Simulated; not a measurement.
## GaSb (F-43m): lattice stability ahead of a resistivity run

Question: is the lattice of GaSb (F-43m) stable, and if so, what are its coupling constant and resistivity?

Main program and level: unnamed code; DFT PBE, scalar-relativistic, plane waves, PAW.

## (1) The starting structure

It takes space group F-43m (No. 216, cubic). Conventional cell: a = 6.118 Å, b = 6.118 Å, c = 6.118 Å, α = 90.00°, β = 90.00°, γ = 90.00°. Nearest to Ga lie 4 Sb at 2.65 Å. Nearest to Sb lie 4 Ga at 2.65 Å. Farther neighbours are not listed.

Structure file:

```cif
data_structure
_symmetry_space_group_name_H-M 'F-43m'
_symmetry_Int_Tables_number 216
_cell_length_a 6.1180
_cell_length_b 6.1180
_cell_length_c 6.1180
_cell_angle_alpha 90.000
_cell_angle_beta 90.000
_cell_angle_gamma 90.000
_cell_volume 229.00
loop_
_atom_site_label
_atom_site_type_symbol
_atom_site_symmetry_multiplicity
_atom_site_Wyckoff_symbol
_atom_site_fract_x
_atom_site_fract_y
_atom_site_fract_z
_atom_site_occupancy
Ga1 Ga 4 a 0.00000 0.00000 0.00000 1
Sb1 Sb 4 d 0.25000 0.25000 0.75000 1
```

## (2) Relaxation

Lattice constant and positions set the bands and the force constants, so the cell is relaxed first.

Input file input.yaml:

```yaml
crystal:
  lattice:
    - [0.0, 3.059, 3.059]
    - [3.059, 0.0, 3.059]
    - [3.059, 3.059, 0.0]
  atoms:
    - { symbol: Ga, position: [0.0, 0.0, 0.0] }
    - { symbol: Sb, position: [0.25, 0.25, 0.25] }
kpoints:
  mp_grid: { grid: [8, 8, 8] }
hamiltonian:
  xc: pbe
scf:
  occupations: { method: gaussian, width: 0.1 }
output:
  forces: true
  stress: true
  eigenvalues: true
  write_density: true
  write_potential: true
  elf: true
  volumetric_format: npy
relax:
  adjacent_minimum: "off"
  f_tol: 0.005
  max_steps: 80
  cell: { stress_tol: 0.05 }
```

Command:

```bash
$ dft run input.yaml --threads 4 --pin off --max-ram 10240MiB --backend cpu --events-out ev --progress --plain --runs-dir out
```

Numbers of over 12 decimals in the logs are rounded to 6 here.

Output:

```text
Engine: dft, aarch64-unknown-linux-gnu
Pseudopotentials: kind: paw
Pseudopotential: Ga, paw, valence charge 13, recommended cutoff 420 eV (normal), Ga.paw
Pseudopotential: Sb, paw, valence charge 15, recommended cutoff 420 eV (normal), Sb.paw
Functional definition: PBE
  parameter kappa = 0.804
  parameter beta = 0.066725
  exchange = pbe_x(kappa = kappa, mu = beta*pi^2/3)
  correlation = pbe_c(beta = beta)
Crystal: 2 atoms, lattice volume = 57.249 Å³
Basis set: ecut = 420 eV, 1139 PW (Γ), exchange–correlation on 60×60×60 points (8 copies of the dense FFT grid, shifted against one another)
Bands: 18, of which v1, the nominal top of the filled ones, is band 14 counted from 1 (13 counted from 0)
Symmetry: 24 space group operations
Space group: F-43m (ITA 216), of the structure as read, at distance tolerance 3.9e-5 Å
k-points: 29 of 512 (time reversal used)
Non-local potential: Ga, projectors of the file, l = 0: 2, l = 1: 2, l = 2: 3, l = 3: 1
Non-local potential: Sb, projectors of the file, l = 0: 2, l = 1: 2, l = 2: 2, l = 3: 2
PAW form: soft (Blöchl's): semilocal exchange-correlation on the pseudo side does not see the compensation charge
PAW one-centre angular grid: Ga, 590 points (default); XC on 64 Gauss nodes
PAW one-centre angular grid: Sb, 590 points (default); XC on 64 Gauss nodes
Initial density: superposition of atomic densities (neutral atoms: chi_scale 0, normalization atom), corrected by the library's trained network
Initial wavefunctions: pseudopotential atomic-orbital guess
Functional: x = pbe(κ = 0.804, μ = 0.219515), c = pbe(β = 0.066725)
SCF iter   1: F=—  HF=-10267.815657 eV  |F-HF|=—  |Δ(HF+E_count)|=         —  Δρ=1.37e-3  dr2=1.61e-3  ethr=1.77e-3  ⟨swp⟩=5.8  Hψ=2596  notcnv=0
preconditioner: auto → none  [insulator: Δε(μ)=0.371 eV  Ē_g=14.585 eV  σ=0.100 eV  W_gap=0.64  n_scr=14 (ndim 8)  ℏωp=20.8 eV  f_vac=0.091  D(μ)=0.07/eV (n_scr^D=0)  ε∞_Penn≈3.0]
SCF iter   2: F=—  HF=-10267.814398 eV  |F-HF|=—  |Δ(HF+E_count)|=   1.26e-3  Δρ=6.85e-4  dr2=2.76e-4  ethr=5.75e-6  ⟨swp⟩=2.0  Hψ=1159  notcnv=0
SCF iter   3: F=—  HF=-10267.814390 eV  |F-HF|=—  |Δ(HF+E_count)|=   8.26e-6  Δρ=2.73e-4  dr2=3.65e-5  ethr=9.84e-7  ⟨swp⟩=2.0  Hψ=784  notcnv=0
SCF iter   4: F=—  HF=-10267.814408 eV  |F-HF|=—  |Δ(HF+E_count)|=   1.83e-5  Δρ=8.87e-5  dr2=3.84e-6  ethr=1.30e-7  ⟨swp⟩=2.0  Hψ=784  notcnv=0
SCF iter   5: F=—  HF=-10267.814415 eV  |F-HF|=—  |Δ(HF+E_count)|=   6.55e-6  Δρ=4.30e-5  dr2=1.04e-6  ethr=1.37e-8  ⟨swp⟩=2.0  Hψ=929  notcnv=0
SCF iter   6: F=-10267.814415 eV  HF=-10267.814415 eV  |F-HF|=4.50e-8  |Δ(HF+E_count)|=   3.95e-7  Δρ=1.07e-5  dr2=3.10e-8  ethr=3.57e-10  ⟨swp⟩=7.1  Hψ=3520  notcnv=0
SCF 1 converged in 6 iterations: F = -10267.814415 eV  dr2 = 3.10e-8
  greatest PAW one-centre occupation: 0.995 electrons in one spin orbital (limit 2), on the Sb atom at site 1 (counted from 0), in its partial waves of l = 2
relax step   1: F+E_penalty+E_count = -10267.81441547 eV  Δ(F+E_penalty+E_count) = +0.000e0 eV  max|allowed force component| = 1.665e-16 eV/Å  Δτ_max = 0.0000 Å  P = +2.333 GPa  Ω = 57.249 Å³  (6 SCF iters, dr2 threshold 1.00e-7 eV, accepted)
Crystal: 2 atoms, lattice volume = 60.763 Å³
Basis set: ecut = 420 eV, 1243 PW (Γ), exchange–correlation on 60×60×60 points (8 copies of the dense FFT grid, shifted against one another)
Initial density: handed on by an earlier stage of this run
Initial wavefunctions: those handed on with the density
iter 1 solved again at ethr=8.99e-6 eV; its pass at ethr=3.10e-3 eV (dr2=2.52e-3 eV) is discarded
SCF iter   1: F=—  HF=-10267.831366 eV  |F-HF|=—  |Δ(HF+E_count)|=         —  Δρ=1.84e-3  dr2=2.55e-3  ethr=8.99e-6  ⟨swp⟩=2.1  Hψ=3448  notcnv=0
preconditioner: auto → none  [insulator: Δε(μ)=0.295 eV  Ē_g=14.314 eV  σ=0.100 eV  W_gap=0.67  n_scr=14 (ndim 8)  ℏωp=20.2 eV  f_vac=0.115  D(μ)=0.06/eV (n_scr^D=0)  ε∞_Penn≈3.0]
SCF iter   2: F=—  HF=-10267.831533 eV  |F-HF|=—  |Δ(HF+E_count)|=   1.67e-4  Δρ=8.88e-4  dr2=5.22e-4  ethr=8.99e-6  ⟨swp⟩=1.1  Hψ=525  notcnv=0
SCF iter   3: F=—  HF=-10267.831733 eV  |F-HF|=—  |Δ(HF+E_count)|=   2.00e-4  Δρ=2.07e-4  dr2=3.42e-5  ethr=1.86e-6  ⟨swp⟩=3.0  Hψ=784  notcnv=0
SCF iter   4: F=—  HF=-10267.831723 eV  |F-HF|=—  |Δ(HF+E_count)|=   1.04e-5  Δρ=8.00e-5  dr2=3.38e-6  ethr=1.22e-7  ⟨swp⟩=2.0  Hψ=784  notcnv=0
SCF iter   5: F=—  HF=-10267.831724 eV  |F-HF|=—  |Δ(HF+E_count)|=   1.55e-6  Δρ=2.71e-5  dr2=3.03e-7  ethr=1.21e-8  ⟨swp⟩=2.0  Hψ=785  notcnv=0
SCF iter   6: F=-10267.831725 eV  HF=-10267.831725 eV  |F-HF|=1.03e-8  |Δ(HF+E_count)|=   2.54e-7  Δρ=3.90e-6  dr2=2.07e-8  ethr=7.14e-10  ⟨swp⟩=10.6  Hψ=4023  notcnv=0
SCF 2 converged in 6 iterations: F = -10267.831725 eV  dr2 = 2.07e-8
relax step   2: F+E_penalty+E_count = -10267.83172463 eV  Δ(F+E_penalty+E_count) = -1.731e-2 eV  max|allowed force component| = 4.626e-17 eV/Å  Δτ_max = 0.0000 Å  P = -0.541 GPa  Ω = 60.763 Å³  energy of the carried Pulay correction = -7.628e-4 eV  (6 SCF iters, dr2 threshold 2.00e-7 eV, accepted)
Crystal: 2 atoms, lattice volume = 60.069 Å³
Basis set: ecut = 420 eV, 1211 PW (Γ), exchange–correlation on 60×60×60 points (8 copies of the dense FFT grid, shifted against one another)
iter 1 solved again at ethr=4.22e-7 eV; its pass at ethr=3.10e-3 eV (dr2=1.18e-4 eV) is discarded
SCF iter   1: F=—  HF=-10267.833144 eV  |F-HF|=—  |Δ(HF+E_count)|=         —  Δρ=3.44e-4  dr2=8.78e-5  ethr=4.22e-7  ⟨swp⟩=3.8  Hψ=3477  notcnv=0
preconditioner: auto → none  [insulator: Δε(μ)=0.310 eV  Ē_g=14.374 eV  σ=0.100 eV  W_gap=0.67  n_scr=14 (ndim 8)  ℏωp=20.3 eV  f_vac=0.092  D(μ)=0.06/eV (n_scr^D=0)  ε∞_Penn≈3.0]
SCF iter   2: F=—  HF=-10267.833145 eV  |F-HF|=—  |Δ(HF+E_count)|=   1.08e-6  Δρ=1.65e-4  dr2=1.71e-5  ethr=3.14e-7  ⟨swp⟩=1.0  Hψ=522  notcnv=0
SCF iter   3: F=—  HF=-10267.833151 eV  |F-HF|=—  |Δ(HF+E_count)|=   5.50e-6  Δρ=4.93e-5  dr2=2.04e-6  ethr=6.12e-8  ⟨swp⟩=2.0  Hψ=784  notcnv=0
SCF iter   4: F=-10267.833150 eV  HF=-10267.833150 eV  |F-HF|=1.92e-8  |Δ(HF+E_count)|=   8.48e-7  Δρ=1.33e-5  dr2=7.98e-8  ethr=7.14e-10  ⟨swp⟩=8.0  Hψ=3972  notcnv=0
SCF 3 converged in 4 iterations: F = -10267.833150 eV  dr2 = 7.98e-8
relax step   3: F+E_penalty+E_count = -10267.83314978 eV  Δ(F+E_penalty+E_count) = -1.425e-3 eV  max|allowed force component| = 9.252e-18 eV/Å  Δτ_max = 0.0000 Å  P = -0.043 GPa  Ω = 60.069 Å³  energy of the carried Pulay correction = -6.157e-4 eV  (4 SCF iters, dr2 threshold 2.00e-7 eV, accepted)
[...]
relax step   4: F+E_penalty+E_count = -10267.83371303 eV  Δ(F+E_penalty+E_count) = -5.633e-4 eV  max|allowed force component| = 3.065e-17 eV/Å  Δτ_max = 0.0000 Å  P = -0.050 GPa  Ω = 60.069 Å³  stress off target by 5.01e-2 GPa  SCF on the basis re-selected at this cell (its energy is not comparable with the rows above)  (7 SCF iters)
[...]
relax step   5: F+E_penalty+E_count = -10267.83373691 eV  Δ(F+E_penalty+E_count) = -2.388e-5 eV  max|allowed force component| = 4.337e-17 eV/Å  Δτ_max = 0.0000 Å  P = -0.002 GPa  Ω = 60.004 Å³  energy of the carried Pulay correction = +1.335e-5 eV  (4 SCF iters, dr2 threshold 6.28e-9 eV, accepted)
iter 1 solved again at ethr=2.83e-7 eV; its pass at ethr=3.10e-3 eV (dr2=7.93e-5 eV) is discarded
SCF iter   1: F=—  HF=-10267.833729 eV  |F-HF|=—  |Δ(HF+E_count)|=         —  Δρ=1.73e-6  dr2=1.91e-9  ethr=2.83e-7  ⟨swp⟩=3.0  Hψ=3962  notcnv=0
eigensolver tolerance schedule: the retry pair's looser diagonalisation over-reported the residual by 41489.90 of it (diagonalisation noise at an unbounded share of the residual, at the tolerance the schedule requests for it); recorded, not acted on — ethr = c·dr2/N_el stays at c = 1.0e-1
SCF iter   2: F=—  HF=-10267.833731 eV  |F-HF|=—  |Δ(HF+E_count)|=   1.94e-6  Δρ=1.20e-6  dr2=8.73e-10  ethr=6.82e-12  ⟨swp⟩=3.9  Hψ=1362  notcnv=0
SCF iter   3: F=—  HF=-10267.833731 eV  |F-HF|=—  |Δ(HF+E_count)|=  2.49e-10  Δρ=7.13e-7  dr2=1.68e-10  ethr=3.12e-12  ⟨swp⟩=2.0  Hψ=782  notcnv=0
SCF iter   4: F=—  HF=-10267.833731 eV  |F-HF|=—  |Δ(HF+E_count)|=  1.56e-10  Δρ=2.17e-7  dr2=4.37e-11  ethr=1.00e-12  ⟨swp⟩=2.0  Hψ=631  notcnv=0
SCF iter   5: F=-10267.833731 eV  HF=-10267.833731 eV  |F-HF|=5.46e-12  |Δ(HF+E_count)|=  1.09e-11  Δρ=1.31e-7  dr2=1.07e-11  ethr=1.00e-12  ⟨swp⟩=5.9  Hψ=2158  notcnv=0
SCF 6 converged in 5 iterations: F = -10267.833731 eV  dr2 = 1.07e-11
relax step   6: F+E_penalty+E_count = -10267.83373110 eV  Δ(F+E_penalty+E_count) = +5.809e-6 eV  max|allowed force component| = 4.626e-17 eV/Å  Δτ_max = 0.0000 Å  P = -0.002 GPa  Ω = 60.004 Å³  stress off target by 1.71e-3 GPa  SCF on the basis re-selected at this cell (its energy is not comparable with the rows above)  (5 SCF iters)
basis re-selected at this cell: Δ(F+E_penalty+E_count) = +5.809e-6 eV, ΔP = -0.000 GPa vs the last step (what re-selecting the basis moved, of the pressure what is left beyond the Pulay correction that the steps carried, after the strain that the cell walked since its last selection, with what the two solves' SCF thresholds leave and, on support functions, any second-order correction that the steps lacked; it is no m [...]
SCF converged after 5 iterations
Free energy (F): -10267.833731 eV
Harris-Foulkes:  -10267.833731 eV  (|F-HF|=5.46e-12)
Internal energy: -10267.833428 eV  (E = F + TS)
E sigma→0 (E₀):  -10267.833580 eV
Entropy (-TS):   -0.000303 eV (-0.152 meV/atom)
Fermi energy:    7.143779 eV
--- Per-component energies (eV) ---
  E_band       = -274.931931
  E_kinetic    = 321.998334
  E_local      = -3976.385349  (includes V_loc(G=0)·N_el)
  E_nonlocal   = 787.004193
  E_hartree    = 1826.260535
  E_xc         = -206.844724
  E_vxc        = -153.303910  (∫ρ·V_xc dr)
  E_paw        = -6564.711164  (= ΣΔE_a)
  E_vpaw       = -906.766171  (= ΣTr[D̂ρ^β])
  E_aug_tail   = -0.000121  (compensation charges beyond the density's cutoff)
  E_ewald      = -2455.155131
  E_smearing   = -0.000303  (= −TS)
  E_closure    = -0.000000  (closes the sum)
  Σ components = -10267.833731   (vs F -10267.833731, Δ=0.00e0)
--- Forces (eV/Å), atoms counted from 1 ---
  atom   1  Ga     0.00000000     0.00000000    -0.00000000
  atom   2  Sb    -0.00000000     0.00000000     0.00000000
  max |Σ_I F_I| component: 2.66e-17 eV/Å
--- Stress (GPa, compression-positive) ---
       -0.001711       0.000000       0.000000
        0.000000      -0.001711       0.000000
        0.000000       0.000000      -0.001711
  P = ⅓ Tr σ = -0.0017 GPa (-0.017 kbar)
--- Band table (eV; the first three rows and the last of 29) ---
  k-point 0: bands = [... 10 lower, -4.0474, 6.8198, 7.1132, 7.1132, 7.1132, 9.9104, 9.9104, 9.9104]
  k-point 1: bands = [... 10 lower, -3.8966, 5.0613, 6.8806, 6.8806, 7.9794, 10.2347, 10.2347, 10.4650]
  k-point 2: bands = [... 10 lower, -3.4690, 3.1650, 6.4619, 6.4619, 7.8117, 10.7355, 10.7355, 12.1190]
  k-point 28: bands = [... 10 lower, -1.7478, 0.6404, 3.9822, 4.1970, 10.6269, 11.4194, 11.4284, 11.8886]
--- Relaxed structure (4 steps of the walk, 4 accepted, 2 SCFs on fresh bases) ---
  F+E_penalty+E_count = -10267.83373110 eV   max|allowed force component| = 4.626e-17 eV/Å   (the final SCF, on the basis selected at the relaxed cell)
  cell:  # Å, volume = 60.0038 Å³
    - [0, 3.107298, 3.107298]
    - [3.107298, 0, 3.107298]
    - [3.107298, 3.107298, 0]
  atoms:
    - { symbol: Ga, position: [0, 0, 0] }
    - { symbol: Sb, position: [0.25, 0.25, 0.25] }
```

Elapsed: 6.2 s, on 4 threads of Arm Neoverse V1, shared host; peak memory 0.4 GiB; 22 s of CPU time.

Step by step:

```tsv
step	energy less that of the first step (eV)	largest force component (eV/Å)	pressure (GPa)	volume (Å³)
1	0.0000	0.0000	2.33	57.25
2	-0.0173	0.0000	-0.54	60.76
3	-0.0187	0.0000	-0.04	60.07
4*	-0.0193	0.0000	-0.05	60.07
5	-0.0193	0.0000	0.00	60.00
6*	-0.0193	0.0000	0.00	60.00
```

Relaxation steps marked * repeat the geometry before them on a plane-wave basis chosen anew for their cell, so energy and pressure can jump there.

Forces are held to the 24 operations that the run works with; a distortion that breaks them can't arise in this run.

```tsv
conventional cell, symmetrised	before	after	change
a (Å)	6.118	6.215	+1.6 %
b (Å)	6.118	6.215	+1.6 %
c (Å)	6.118	6.215	+1.6 %
volume (Å³/atom)	28.62	30.00	+4.8 %
```

The relaxed structure:

```xyz
2
Lattice="0.0000 3.1073 3.1073 3.1073 0.0000 3.1073 3.1073 3.1073 0.0000" Properties=species:S:1:pos:R:3 pbc="T T T"
Ga    0.0000    0.0000    0.0000
Sb    1.5536    1.5536    1.5536
```

This step gave:

```
gap by band count : 5.33e-15 eV
pressure          : -0.001711 GPa
volume per atom   : 30.00 Å³
metallic on mesh  : yes
gap on the k-mesh : 0 eV
```

ELF in the ac plane of a cell with a along [110], b along [-110] and c along [001] of the cube at fractional y = 0.000, with atoms of Ga and Sb within 0.2 Å of it. It is the smooth field of the valence electrons, not physical close to the nuclei.

Ten even steps from '0' (0.01) to '9' (0.65), each cell a mean:
```
0147987897410035987799530
2369865689632348975579843
4599531359954479742247974
4797300037974588510025885
2576300036752377510025763
1366521256631147542245741
0146655566410025665566520
0024677764200013677776310
0001356531000001245542100
0000112110000000012210000
0000000000000000000000000
1100000000011110000000011
3321000001233321000000123
4432000002344443100001344
3443100013443343210012343
1244322234321134432234431
2135665665312024665566420
```
Columns run along a (8.8 Å), rows up along c (6.2 Å), edges of the conventional cell, whose origin can differ from the input's. Atoms in or near the plane, at fractional coordinates: Ga at (0.50, 0.00), Ga at (0.00, 0.00), Sb at (0.75, 0.75), Sb at (0.25, 0.75).

Valence density in the ac plane of a cell with a along [110], b along [-110] and c along [001] of the cube at fractional y = 0.000, with atoms of Ga and Sb within 0.2 Å of it. It is the smooth field of the valence electrons, not physical close to the nuclei.

Ten steps, logarithmic in the rise over the least value, from '0' (0 e/Å³) to '9' (36 e/Å³), each cell a mean:
```
8521111111258731111111137
4211122211124321112211123
1111245421111111235532111
0011478731100001258752100
0001478731000001258852100
0001245421000000135531000
0000122210000000112211000
0000011100000000001100000
0000000000000000000000000
0000000000000000000000000
0000000000000000000000000
0000000000000000000000000
0000000000000000000000000
0000000000000000000000000
2100000000012210000000012
6410000000146521000000125
9621000001269841000000148
```
Columns run along a (8.8 Å), rows up along c (6.2 Å), edges of the conventional cell, whose origin can differ from the input's. Atoms in or near the plane, at fractional coordinates: Ga at (0.50, 0.00), Ga at (0.00, 0.00), Sb at (0.75, 0.75), Sb at (0.25, 0.75).

Electrostatic potential energy in the ac plane of a cell with a along [110], b along [-110] and c along [001] of the cube at fractional y = 0.000, with atoms of Ga and Sb within 0.2 Å of it. With pseudopotentials it is smooth inside the atoms' cores, unlike the true potential.

Values in eV, 9 rows by 16 columns, each cell a mean:
```
-15  -7   4  -1  -2   3  -2 -14 -15  -7   4  -1  -2   3  -2 -14
  2   5  -7 -19 -19 -12   3   3   2   5  -7 -19 -19 -12   3   3
 10   7  -9 -19 -19 -15   4   9  10   7  -9 -19 -19 -15   4   9
 11   9   3  -7  -9   0   8  10  11   9   3  -7  -9   0   8  10
 11  11  10   9   9  10  10  11  11  11  10   9   9  10  10  11
 11  11  11  11  11  11  11  11  11  11  11  11  11  11  11  11
  9  10  11  11  11  11  10   9   9  10  11  11  11  11  10   9
 -3   4   9  11  11  10   6  -1  -3   4   9  11  11  10   6  -1
-16  -9   6   9  10   8  -3 -15 -16  -9   6   9  10   8  -3 -15
```
Columns run along a (8.8 Å; values clipped at the 3rd and 97th percentile), rows up along c (6.2 Å), edges of the conventional cell, whose origin can differ from the input's. Atoms in or near the plane, at fractional coordinates: Ga at (0.50, 0.00), Ga at (0.00, 0.00), Sb at (0.75, 0.75), Sb at (0.25, 0.75).

The largest force is now zero by symmetry and the largest stress component 0.0017 GPa, small enough for phonons.

[end of part 1 of 4]

[Logs are printed without paths, hosts, clocks, repeated set-up lines and the standing remarks that a program may print on its own settings, such as how far it seeks lower states.]

[Hosts, paths, dates, database ids (printed as entryN), source tags and the programs' standing remarks are cut or masked in the printed files.]
